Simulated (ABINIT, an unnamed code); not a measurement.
# Ca2H6Ru (Fm-3m): one GW calculation in two programs, part 3 of 3

At matched settings, how closely do two programs agree for Ca2H6Ru (Fm-3m)?

ABINIT 10.8.3 and the unnamed code; LDA and many-body steps on it, plane waves. Known limits of the many-body steps: not at the basis limit; no spin polarisation; d states lean on the start; no spin-orbit coupling; coarse k mesh.

So far. Step 6 (ABINIT, norm-conserving, contour deformation): Against G0W0 in ABINIT (2×2×2 mesh, 82 bands, screening to 114.3 eV, Godby-Needs plasmon pole), the gap moves by −0.035 eV. Step 7 (unnamed code, norm-conserving, Godby-Needs plasmon pole): Against G0W0 in ABINIT (2×2×2 mesh, 82 bands, screening to 114.3 eV, Godby-Needs plasmon pole), the gap moves by +0.081 eV.

### Step 8. The unnamed code, PAW, contour deformation

This step: G0W0 on LDA, plane waves, PAW.

File input.yaml:

```yaml
crystal:
  lattice:
    - [0.0, 3.59668606, 3.59668606]
    - [3.59668606, 0.0, 3.59668606]
    - [3.59668606, 3.59668606, 0.0]
  atoms:
    - { symbol: Ca, position: [0.75, 0.75, 0.75] }
    - { symbol: Ca, position: [0.25, 0.25, 0.25] }
    - { symbol: H, position: [0.76290069, 0.76290069, 0.23709931] }
    - { symbol: H, position: [0.23709931, 0.76290069, 0.23709931] }
    - { symbol: H, position: [0.76290069, 0.23709931, 0.23709931] }
    - { symbol: H, position: [0.23709931, 0.23709931, 0.76290069] }
    - { symbol: H, position: [0.76290069, 0.23709931, 0.76290069] }
    - { symbol: H, position: [0.23709931, 0.76290069, 0.76290069] }
    - { symbol: Ru, position: [0.0, 0.0, 0.0] }
kpoints:
  mp_grid: { grid: [2, 2, 2] }
hamiltonian:
  xc: lda
scf:
  occupations: { method: fixed }
gw:
  n_empty_bands: 61
  ecut_chi: 114.29
  qp_bands: [v2, c2]
  qp_kpoints: [[0.5, 0.5, 0.0], [0.0, 0.0, 0.0]]
  screening: { model: contour_deformation }
```

The run is started by

```console
> dft run input.yaml --threads 4 --pin off --max-ram 5529MiB --backend cpu --events-out ev --progress --plain --runs-dir out
```

Numbers of over 12 decimals in the logs are rounded to 6 here.

The program printed:

```text
[...]
Crystal: 9 atoms, lattice volume = 93.055 Å³
Basis set: ecut = 420 eV, 1837 PW (Γ)
Bands: 30, of which v1, the nominal top of the filled ones, is band 21 counted from 1 (20 counted from 0)
Symmetry: 48 space group operations
[...]
k-points: 3 of 8
[...]
SCF iter   1: F=—  HF=-9403.233193 eV  |F-HF|=—  |Δ(HF+E_count)|=         —  Δρ=1.11e-2  dr2=1.00e-1  ethr=1.77e-3  ⟨swp⟩=4.3  Hψ=349  notcnv=0  defer=17
[...]
SCF iter   8: F=-9403.203148 eV  HF=-9403.203148 eV  |F-HF|=1.29e-8  |Δ(HF+E_count)|=   2.11e-8  Δρ=4.05e-6  dr2=1.59e-8  ethr=2.38e-10  ⟨swp⟩=15.7  Hψ=473  notcnv=0
SCF 1 converged in 8 iterations: F = -9403.203148 eV  dr2 = 1.59e-8
[...]
NSCF: frozen V_eff on 3 k-points
G₀W₀ screening: q 1/3
[... further progress lines ...]
[...]
SCF converged after 8 iterations
Free energy (F): -9403.203148 eV
[...]
Internal energy: -9403.203148 eV  (E = F + TS)
E sigma→0 (E₀):  -9403.203148 eV
Fermi energy:    6.230707 eV
[...]
--- Band table (eV) ---
  k-point 0: bands = [... 17 lower, 4.4836, 6.1062, 6.1062, 6.1062, 10.3339, 10.3339, 12.0659, 12.9013, ... 5 higher]
  k-point 1: bands = [... 17 lower, 5.2890, 5.9528, 6.1262, 6.1262, 10.2013, 10.2013, 10.4498, 11.0840, ... 5 higher]
  k-point 2: bands = [... 17 lower, 4.8256, 5.5520, 6.2307, 6.2307, 8.5449, 9.8654, 10.6742, 11.0923, ... 5 higher]
--- G₀W₀: contour deformation, 6 samples at zero and on the imaginary axis and 1 off it, 8 q-points, 61 empty bands' worth ---
[...]
`?` marks the rows in doubt; gw_qp.tsv's column doubts and the gw_qp event give each row's grounds
[...]
0    20      6.1062   -24.9362     4.0842   -21.1885  0.7359     6.4407     6.4428  root
     0    21      6.1062   -24.9362     4.0842   -21.1885  0.7359     6.4407     6.4428  root
     0    22     10.3339   -10.4243    -4.8579   -17.3940  0.7688    12.5635    12.4456  root ?
     0    23     10.3339   -10.4243    -4.8579   -17.3940  0.7688    12.5635    12.4456  root ?
     2    20      6.2307   -25.2477     4.0621   -21.6146  0.7361     6.6565     6.6597  root
     2    21      6.2307   -25.2477     4.0621   -21.6146  0.7361     6.6565     6.6597  root
     2    22      8.5449   -12.0170    -3.7744   -17.4410  0.7825    10.2374    10.1945  root
     2    23      9.8654    -6.5760    -4.7078   -13.2316  0.7875    11.8947    11.8131  root
```

It took 1.2 s on 4 threads of Intel Xeon Platinum 8488C (Sapphire Rapids), shared host; peak memory 0.41 GiB.

This step gave:

- G0W0 gap on the points computed: 3.535 eV
- starting gap on the mesh: 2.314 eV
- Z at the valence top: 0.7361
- Z at the conduction bottom: 0.7825
- k of the valence top: 0, -0.5, -0.5
- k of the conduction bottom: 0, -0.5, -0.5
- gap by the linearised equation: 3.581 eV

Against G0W0 in ABINIT (2×2×2 mesh, 82 bands, screening to 114.3 eV, contour deformation), the gap moves by +0.038 eV.

### Step 9. The unnamed code, norm-conserving, contour deformation

This step: G0W0 on LDA, plane waves, norm-conserving pseudopotentials.

input.yaml, as its differences from that of step 8:

```diff
@@ -19,2 +19,3 @@
   xc: lda
+  pseudopotentials: { kind: nc, accuracy: standard }
 scf:
@@ -27 +28,4 @@
   screening: { model: contour_deformation }
+  pair_densities: pseudo
+basis:
+  ecutwfc: 1088.46
```

The program printed:

```text
[...]
Crystal: 9 atoms, lattice volume = 93.055 Å³
Basis set: ecut = 1088.46 eV, 7631 PW (Γ)
Bands: 30, of which v1, the nominal top of the filled ones, is band 21 counted from 1 (20 counted from 0)
Symmetry: 48 space group operations
[...]
k-points: 3 of 8
[...]
0    22     10.4172    -8.9629    -4.6811   -15.5593  0.7691    12.4197    12.3325  root
     0    23     10.4172    -8.9629    -4.6811   -15.5593  0.7691    12.4197    12.3325  root
     2    20      6.3184   -22.7260     4.1831   -18.7524  0.7366     6.5270     6.5278  root
     2    21      6.3184   -22.7260     4.1831   -18.7524  0.7366     6.5270     6.5278  root
     2    22      8.6287   -10.1183    -3.6569   -15.2341  0.7829    10.1194    10.0877  root
     2    23      9.9508    -6.1671    -4.5893   -12.5682  0.7876    11.8295    11.7625  root
[key lines of the parts left out:]
SCF converged after 11 iterations
Free energy (F): -4956.407487 eV
Fermi energy:    6.318418 eV
```

It took 2.5 s on 4 threads; peak memory 0.58 GiB.

Numbers from this step:

```yaml
g0w0_gap_on_the_points_computed: 3.560 eV
starting_gap_on_the_mesh: 2.310 eV
k_of_the_valence_top: 0, -0.5, -0.5
k_of_the_conduction_bottom: 0, -0.5, -0.5
gap_by_the_linearised_equation: 3.592 eV
```

Against G0W0 in ABINIT (2×2×2 mesh, 82 bands, screening to 114.3 eV, contour deformation), the gap moves by +0.063 eV.

### Step 10. Side by side

Times are wall times on the hardware named with each run, good to a factor of about two. A run's time includes the screening step that it read.

```
                                              run   mesh  bands  screening cutoff (eV)  DFT gap (eV)  gap on the mesh (eV)  direct (eV)  ε∞ used   time
ABINIT, norm-conserving, Godby-Needs plasmon pole  2×2×2     82                  114.3         2.299                 3.532        3.532     5.10      -
     ABINIT, norm-conserving, contour deformation  2×2×2     82                  114.3         2.299                 3.497        3.497     5.13      -
unnamed code, norm-conserving, Godby-Needs plasmon pole  2×2×2     82                 114.29         2.310                 3.613            -     5.11  2.5 s
                unnamed, PAW, contour deformation  2×2×2     82                 114.29         2.314                 3.535            -     5.11  1.2 s
    unnamed, norm-conserving, contour deformation  2×2×2     82                 114.29         2.310                 3.560            -     5.11  2.5 s
```

### Step 11. Summary of results

```yaml
abinit_norm_conserving_godby_needs_plasmon_pole: 3.532 eV
abinit_norm_conserving_contour_deformation: 3.497 eV
dft_norm_conserving_godby_needs_plasmon_pole: 3.613 eV
dft_paw_contour_deformation: 3.535 eV
dft_norm_conserving_contour_deformation: 3.560 eV
known_limits: not at the basis limit; no spin polarisation; d states lean on the start; no spin-orbit coupling; coarse k mesh
```

unnamed code, norm-conserving, Godby-Needs plasmon pole lies +0.081 eV from ABINIT, norm-conserving, Godby-Needs plasmon pole; the starts differ by +0.011 eV and the shifts by +0.070 eV. The unnamed code solves the quasiparticle equation for its root while ABINIT linearises it; linearised, the unnamed code gives 3.628 eV, +0.096 eV from ABINIT. The unnamed code, PAW, contour deformation lies +0.038 eV from ABINIT, norm-conserving, contour deformation; the starts differ by +0.015 eV and the shifts by +0.023 eV. The unnamed code solves the quasiparticle equation for its root while ABINIT linearises it; linearised, the unnamed code gives 3.581 eV, +0.084 eV from ABINIT. The unnamed code, norm-conserving, contour deformation lies +0.063 eV from ABINIT, norm-conserving, contour deformation; the starts differ by +0.011 eV and the shifts by +0.052 eV. The unnamed code solves the quasiparticle equation for its root while ABINIT linearises it; linearised, the unnamed code gives 3.592 eV, +0.095 eV from ABINIT. Rows with PAW differ in potentials and in the treatment of core-valence exchange; only pairs with norm-conserving files and the same frequency model test the programs themselves. The unnamed code builds its density on the GW mesh itself and its time holds the whole chain; ABINIT read a density from a denser mesh. Bands and cutoff are finite, so the gap is not at the basis limit. The miss can reach some tenths of an eV and take either sign; the mesh is an error of its own. In the G0W0 runs levels were corrected at 2 k points alone, so a gap called «on the mesh» is the least over those, and an edge elsewhere would be missed. The 2×2×2 mesh is coarse for this cell (its supercell is 10 Å along the shortest edge). The RPA ε∞ on it, from the LDA start, is 5.11; such meshes misread the long-range screening, most where the gap is narrow. The runs have no spin polarisation. For a closed low-spin shell that is the natural state; where a d or f shell is open it is a constraint, and the gap is then not the crystal's own. With d states at the gap, one-shot GW leans hard on its start. The many-body steps are scalar-relativistic: spin-orbit coupling is not in them.

[Paths, hosts, dates, memory and timing lines, banners, echoed tables and standing remarks are left out of the program output.]

[Logs are printed without paths, hosts, clocks, repeated set-up lines and the standing remarks that a program may print on its own settings, such as how far it seeks lower states.]

[Runs of the session that timed out or met a known fault of the program may be left out.]

[Hosts, paths, dates, database ids (printed as entryN), source tags and the programs' standing remarks are cut or masked in the printed files.]

[G0W0 gaps are taken among the corrected bands and points alone; a level outside them can change the order at an edge.]

[Where the unnamed code stands beside ABINIT at settings called matched, ABINIT's density can come from a denser mesh and the files from another edition; pairs whose starting gaps differed by over 0.03 eV were left out, so agreement reads better than it is.]
